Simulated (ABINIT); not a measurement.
# AlAs (F-43m): G0W0 in ABINIT against the bands in the screening

Wanted: the cheapest bands in the screening that holds the gap of AlAs (F-43m).

Calculated with ABINIT 10.8.3; LDA and many-body steps on it, plane waves.

### Step 1. Set-up

Symmetry: F-43m, No. 216, cubic system. Conventional cell: a = 5.661 Å, b = 5.661 Å, c = 5.661 Å, α = 90.00°, β = 90.00°, γ = 90.00°. Nearest to Al lie 4 As at 2.45 Å. Nearest to As lie 4 Al at 2.45 Å. Farther neighbours are not listed.

As a file:

```cif
data_structure
_symmetry_space_group_name_H-M 'P 1'
_symmetry_Int_Tables_number 1
_cell_length_a 4.0028
_cell_length_b 4.0028
_cell_length_c 4.0028
_cell_angle_alpha 60.000
_cell_angle_beta 60.000
_cell_angle_gamma 60.000
_cell_volume 45.35
loop_
_atom_site_label
_atom_site_type_symbol
_atom_site_fract_x
_atom_site_fract_y
_atom_site_fract_z
_atom_site_occupancy
Al1 Al 0.00000 0.00000 0.00000 1
As2 As 0.25000 0.25000 0.25000 1
```

The cell and positions come from the Crystallography Open Database and are kept as given unless a step says otherwise.

### Step 2. Screening, 4×4×4 mesh, 17 bands, screening to 106.1 eV

This step: ABINIT 10.8.3; RPA screening on LDA, plane waves, norm-conserving pseudopotentials.

The RPA dielectric matrix is built and inverted for each q.

File run.abi:

```
acell 3*1.0 Angstrom
rprim 
  0.000000000000 2.830400000000 2.830400000000
  2.830400000000 0.000000000000 2.830400000000
  2.830400000000 2.830400000000 -0.000000000000
ntypat 2
znucl 13 33
natom 2
typat 1 2
xred 
  0.000000000000 0.000000000000 0.000000000000
  0.250000000000 0.250000000000 0.250000000000
pp_dirpath "pseudos"
pseudos "Al.upf, As.upf"
ecut 34
ngkpt 4 4 4
nshiftk 1
shiftk 0 0 0
kptopt 1
chksymbreak 0
istwfk *1
occopt 1
irdwfk 1
optdriver 3
nband 17
ecuteps 3.9
inclvkb 2
awtr 1
symchi 1
indata_prefix "in"
outdata_prefix "out"
tmpdata_prefix "tmp"
```

Launch:

```console
> OMP_NUM_THREADS=1 mpirun -n 4 abinit run.abi > log
```

What it wrote:

```text
.Version 10.8.3 of ABINIT. v10.8.2 released Aug 2026.

 Symmetries : space group F-4 3 m (#216); Bravais cF (face-center cubic)
[... echo of the input left out ...]
== DATASET  1 ==================================================================
-   mpi_nproc: 4, omp_nthreads: 1 (-1 if OMP is not activated)

--- !DatasetInfo
iteration_state: {dtset: 1, }
dimensions: {natom: 2, nkpt: 8, mband: 17, nsppol: 1, nspinor: 1, nspden: 1, mpw: 2914, }
cutoff_energies: {ecut:  34.0, pawecutdg:  -1.0, }
electrons: {nelect:   1.80000000E+01, charge:   0.00000000E+00, occopt:   1.00000000E+00, tsmear:   1.00000000E-02, }

 SCREENING: Calculation of the susceptibility and dielectric matrices

 Based on a program developped by R.W. Godby, V. Olevano, G. Onida, and L. Reining.
 Incorporated in ABINIT by V. Olevano, G.-M. Rignanese, and M. Torrent.
.Using double precision arithmetic ; gwpc =  8

[... cell and pseudopotentials left out ...]
--------------------------------------------------------------------------------

 ==== K-mesh for the wavefunctions ====
 Number of points in the irreducible wedge :     8
[... list of points left out ...]
 Together with 24 symmetry operations and time-reversal symmetry
 yields    64 points in the full Brillouin Zone.

 ==== Q-mesh for the screening function ====
 Number of points in the irreducible wedge :     8
[... list of points left out ...]
 Together with 24 symmetry operations and time-reversal symmetry
 yields    64 points in the full Brillouin Zone.

 setmesh: FFT mesh size selected  =    27x   27x   27
          total number of points  =        19683

 vcoul_init : cutoff-mode = AUXILIARY_FUNCTION
 q-points for optical limit:   1
     1)      0.000010    0.000020    0.000030

- screening: taking advantage of time-reversal symmetry
- Maximum band index for partially occupied states nbvw = 9
- Remaining bands to be divided among processors   nbcw = 8
- Number of bands treated by each node ~2

 Number of electrons calculated from density =   18.0000; Expected =   18.0000
 average of density, n =  0.058817
 r_s =    1.5952
 omega_plasma =   23.3941 [eV]

 calculating chi0 at frequencies [eV] :
  1    0.000000E+00    0.000000E+00
  2    0.000000E+00    2.339413E+01

--------------------------------------------------------------------------------
  q-point number  1        q = ( 0.000000, 0.000000, 0.000000) [r.l.u.]
--------------------------------------------------------------------------------
[... chi0 elements left out ...]
 For q-point:  0.000010 0.000020 0.000030
  dielectric constant =  15.6383
  dielectric constant without local fields =  17.6229

  Average fulfillment of the sum rule on Im[epsilon] for q-point    1 :     12.14  [%]
[... wings left out ...]
  q-point number  2        q = ( 0.250000, 0.000000, 0.000000) [r.l.u.]
--------------------------------------------------------------------------------
[... chi0 elements left out ...]
  Average fulfillment of the sum rule on Im[epsilon] for q-point    2 :     35.15  [%]

 [... 6 further q-points ...]
```

The job ended after 3.6 s (4 MPI ranks of Arm Neoverse V1, shared host; peak memory 0.41 GiB; 14 s of CPU time).

This step gave:

```yaml
eps_infinity_with_local_fields_on_this_mesh_along_the_program_s_q_direction: 15.64
the_same_without_local_fields: 17.62
plasma_frequency: 23.39 eV
plane_waves_in_the_screening_matrix: 113
```

Local fields lower ε∞ by 11 %. On a Γ-centred mesh this coarse the value itself is usually too large, while a short band sum pulls it down.

### Step 3. 17 bands

The self-energy is evaluated for the states that the input lists, and the levels follow from it, in one-shot runs by the linearised quasiparticle equation.

This step: G0W0 on LDA, plane waves, norm-conserving pseudopotentials.

Edit run.abi of step 2 so:

```diff
@@ -23,8 +23,17 @@
 irdwfk 1
-optdriver 3
-nband 17
+optdriver 4
+nband 27
+gwcalctyp 0
+ecutsigx 34
+symsigma 1
+nkptgw 2
+kptgw 
+  0.0000000000 0.0000000000 0.0000000000
+  0.5000000000 0.5000000000 0.0000000000
+bdgw 
+  7 13
+  8 11
 ecuteps 3.9
-inclvkb 2
-awtr 1
-symchi 1
+irdscr 1
+ppmodel 1
 indata_prefix "in"
```

What it wrote:

```text
.Version 10.8.3 of ABINIT. v10.8.2 released Aug 2026.

 Symmetries : space group F-4 3 m (#216); Bravais cF (face-center cubic)
[... echo of the input left out ...]
== DATASET  1 ==================================================================
-   mpi_nproc: 4, omp_nthreads: 1 (-1 if OMP is not activated)

--- !DatasetInfo
iteration_state: {dtset: 1, }
dimensions: {natom: 2, nkpt: 8, mband: 27, nsppol: 1, nspinor: 1, nspden: 1, mpw: 2914, }
cutoff_energies: {ecut:  34.0, pawecutdg:  -1.0, }
electrons: {nelect:   1.80000000E+01, charge:   0.00000000E+00, occopt:   1.00000000E+00, tsmear:   1.00000000E-02, }

 SIGMA: Calculation of the GW corrections

 Based on a program developped by R.W. Godby, V. Olevano, G. Onida, and L. Reining.
 Incorporated in ABINIT by V. Olevano, G.-M. Rignanese, and M. Torrent.
.Using double precision arithmetic ; gwpc =  8

[... cell and pseudopotentials left out ...]
--------------------------------------------------------------------------------

 ==== K-mesh for the wavefunctions ====
 Number of points in the irreducible wedge :     8
[... list of points left out ...]
 Together with 24 symmetry operations and time-reversal symmetry
 yields    64 points in the full Brillouin Zone.

 ==== Q-mesh for screening function ====
 Number of points in the irreducible wedge :     8
[... list of points left out ...]
 Together with 24 symmetry operations and time-reversal symmetry
 yields    64 points in the full Brillouin Zone.

 vcoul_init : cutoff-mode = AUXILIARY_FUNCTION
 q-points for optical limit:   1
     1)      0.000010    0.000020    0.000030
 setmesh: FFT mesh size selected  =    40x   40x   40
          total number of points  =        64000

 Number of electrons calculated from density =   18.0000; Expected =   18.0000
 average of density, n =  0.058817
 r_s =    1.5952
 omega_plasma =   23.3941 [eV]

 === KS Band Gaps ===
  >>>> For spin  1
   Minimum direct gap =   1.8347 [eV], located at k-point      :   0.0000  0.0000  0.0000
   Fundamental gap    =   1.3509 [eV], Top of valence bands at :   0.0000  0.0000  0.0000
                                       Bottom of conduction at :   0.5000  0.5000  0.0000
 SIGMA fundamental parameters:
 PLASMON POLE MODEL  1
 number of plane-waves for SigmaX                 2891
 number of plane-waves for SigmaC and W            113
 number of plane-waves for wavefunctions          2891
 number of bands                                    27
 number of independent spin polarizations            1
 number of spinorial components                      1
 number of k-points in IBZ                           8
 number of q-points in IBZ                           8
 number of symmetry operations                      24
 number of k-points in BZ                           64
 number of q-points in BZ                           64
 number of frequencies for dSigma/dE                 9
 frequency step for dSigma/dE [eV]                0.25
 number of omega for Sigma on real axis              0
 max omega for Sigma on real axis  [eV]           0.00
 zcut for avoiding poles [eV]                     0.10

 EPSILON^-1 parameters (SCR file):
 dimension of the eps^-1 matrix on file            113
 dimension of the eps^-1 matrix used               113
 number of plane-waves for wavefunctions          2891
 number of bands                                    17
 number of q-points in IBZ                           8
 number of frequencies                               2
 number of real frequencies                          1
 number of imag frequencies                          1

 matrix elements of self-energy operator (all in [eV])

 Perturbative Calculation

--- !SelfEnergy_ee
iteration_state: {dtset: 1, }
kpoint     : [   0.000,    0.000,    0.000, ]
spin       : 1
KS_gap     :    1.835
QP_gap     :    2.970
Delta_QP_KS:    1.136
data: !SigmaeeData |
     Band     E0 <VxcDFT>   SigX SigC(E0)      Z dSigC/dE  Sig(E)    E-E0       E
        7   3.709 -12.770 -15.317   2.253   0.788  -0.270 -13.001  -0.231   3.478
        8   3.709 -12.770 -15.317   2.253   0.788  -0.270 -13.001  -0.231   3.478
        9   3.709 -12.770 -15.317   2.253   0.788  -0.270 -13.001  -0.231   3.478
       10   5.544 -11.842  -7.656  -3.047   0.794  -0.259 -10.937   0.905   6.448
       11   7.973  -9.499  -4.835  -3.518   0.788  -0.269  -8.596   0.903   8.875
       12   7.973  -9.499  -4.835  -3.518   0.788  -0.269  -8.596   0.903   8.875
       13   7.973  -9.499  -4.835  -3.518   0.788  -0.269  -8.596   0.903   8.875

--- !SelfEnergy_ee
iteration_state: {dtset: 1, }
kpoint     : [   0.500,    0.500,    0.000, ]
spin       : 1
KS_gap     :    3.523
QP_gap     :    4.582
Delta_QP_KS:    1.059
data: !SigmaeeData |
     Band     E0 <VxcDFT>   SigX SigC(E0)      Z dSigC/dE  Sig(E)    E-E0       E
        8   1.536 -11.442 -14.619   2.720   0.770  -0.298 -11.794  -0.352   1.184
        9   1.536 -11.442 -14.619   2.720   0.770  -0.298 -11.794  -0.352   1.184
       10   5.060  -8.534  -4.576  -3.078   0.803  -0.245  -7.827   0.707   5.766
       11   5.922  -9.156  -5.076  -3.031   0.801  -0.248  -8.315   0.841   6.763

== END DATASET(S) ==============================================================
================================================================================

 -outvars: echo values of variables after computation  --------
           etotal      0.0000000000E+00
            nband          27
             nkpt           8
          spgroup         216
 [... the other variables as echoed above ...]

 Calculation completed.
```

It took 3.4 s on 4 MPI ranks; peak memory 0.49 GiB; 13 s of CPU time.

This step gave:

```
G0W0 gap on the points computed              : 2.288 eV
starting gap on the mesh                     : 1.351 eV
k of the valence top                         : 0, 0, 0
k of the conduction bottom                   : 0.5, 0.5, 0
Z at the valence top                         : 0.788
Z at the conduction bottom                   : 0.803
least direct G0W0 gap on the computed points : 2.97 eV
```

The gap on the mesh goes from 1.35 eV to 2.29 eV, a correction of +0.94 eV.

### Step 4. Screening, 4×4×4 mesh, 27 bands, screening to 106.1 eV

This step: RPA screening on LDA, plane waves, norm-conserving pseudopotentials.

Edit run.abi of step 3 so:

```diff
@@ -23,17 +23,8 @@
 irdwfk 1
-optdriver 4
+optdriver 3
 nband 27
-gwcalctyp 0
-ecutsigx 34
-symsigma 1
-nkptgw 2
-kptgw 
-  0.0000000000 0.0000000000 0.0000000000
-  0.5000000000 0.5000000000 0.0000000000
-bdgw 
-  7 13
-  8 11
 ecuteps 3.9
-irdscr 1
-ppmodel 1
+inclvkb 2
+awtr 1
+symchi 1
 indata_prefix "in"
```

What it wrote:

```text
.Version 10.8.3 of ABINIT. v10.8.2 released Aug 2026.

 Symmetries : space group F-4 3 m (#216); Bravais cF (face-center cubic)
[... echo of the input left out ...]
== DATASET  1 ==================================================================
-   mpi_nproc: 4, omp_nthreads: 1 (-1 if OMP is not activated)

--- !DatasetInfo
iteration_state: {dtset: 1, }
dimensions: {natom: 2, nkpt: 8, mband: 27, nsppol: 1, nspinor: 1, nspden: 1, mpw: 2914, }
cutoff_energies: {ecut:  34.0, pawecutdg:  -1.0, }
electrons: {nelect:   1.80000000E+01, charge:   0.00000000E+00, occopt:   1.00000000E+00, tsmear:   1.00000000E-02, }

 SCREENING: Calculation of the susceptibility and dielectric matrices

 Based on a program developped by R.W. Godby, V. Olevano, G. Onida, and L. Reining.
 Incorporated in ABINIT by V. Olevano, G.-M. Rignanese, and M. Torrent.
.Using double precision arithmetic ; gwpc =  8

[... cell and pseudopotentials left out ...]
--------------------------------------------------------------------------------

 ==== K-mesh for the wavefunctions ====
 Number of points in the irreducible wedge :     8
[... list of points left out ...]
 Together with 24 symmetry operations and time-reversal symmetry
 yields    64 points in the full Brillouin Zone.

 ==== Q-mesh for the screening function ====
 Number of points in the irreducible wedge :     8
[... list of points left out ...]
 Together with 24 symmetry operations and time-reversal symmetry
 yields    64 points in the full Brillouin Zone.

 setmesh: FFT mesh size selected  =    27x   27x   27
          total number of points  =        19683

 vcoul_init : cutoff-mode = AUXILIARY_FUNCTION
 q-points for optical limit:   1
     1)      0.000010    0.000020    0.000030

- screening: taking advantage of time-reversal symmetry
- Maximum band index for partially occupied states nbvw = 9
- Remaining bands to be divided among processors   nbcw = 18
- Number of bands treated by each node ~4

 Number of electrons calculated from density =   18.0000; Expected =   18.0000
 average of density, n =  0.058817
 r_s =    1.5952
 omega_plasma =   23.3941 [eV]

 calculating chi0 at frequencies [eV] :
  1    0.000000E+00    0.000000E+00
  2    0.000000E+00    2.339413E+01

--------------------------------------------------------------------------------
  q-point number  1        q = ( 0.000000, 0.000000, 0.000000) [r.l.u.]
--------------------------------------------------------------------------------
[... chi0 elements left out ...]
 For q-point:  0.000010 0.000020 0.000030
  dielectric constant =  15.7235
  dielectric constant without local fields =  17.6666

  Average fulfillment of the sum rule on Im[epsilon] for q-point    1 :     26.78  [%]
[... wings left out ...]
  q-point number  2        q = ( 0.250000, 0.000000, 0.000000) [r.l.u.]
--------------------------------------------------------------------------------
[... chi0 elements left out ...]
  Average fulfillment of the sum rule on Im[epsilon] for q-point    2 :     42.76  [%]

 [... 6 further q-points ...]
```

Wall time 5.3 s (4 MPI ranks); peak memory 0.43 GiB.

Numbers from this step:

```yaml
eps_infinity_with_local_fields_on_this_mesh_along_the_program_s_q_direction: 15.72
the_same_without_local_fields: 17.67
plasma_frequency: 23.39 eV
plane_waves_in_the_screening_matrix: 113
```

[end of part 1 of 2]

[Paths, hosts, dates, memory and timing lines, banners, echoed tables and standing remarks are left out of the program output.]

[Logs are printed without paths, hosts, clocks, repeated set-up lines and the standing remarks that a program may print on its own settings, such as how far it seeks lower states.]

[Runs of the session that timed out or met a known fault of the program may be left out.]

[Hosts, paths, dates, database ids (printed as entryN), source tags and the programs' standing remarks are cut or masked in the printed files.]

[G0W0 gaps are taken among the corrected bands and points alone; a level outside them can change the order at an edge.]

[Where the unnamed code stands beside ABINIT at settings called matched, ABINIT's density can come from a denser mesh and the files from another edition; pairs whose starting gaps differed by over 0.03 eV were left out, so agreement reads better than it is.]
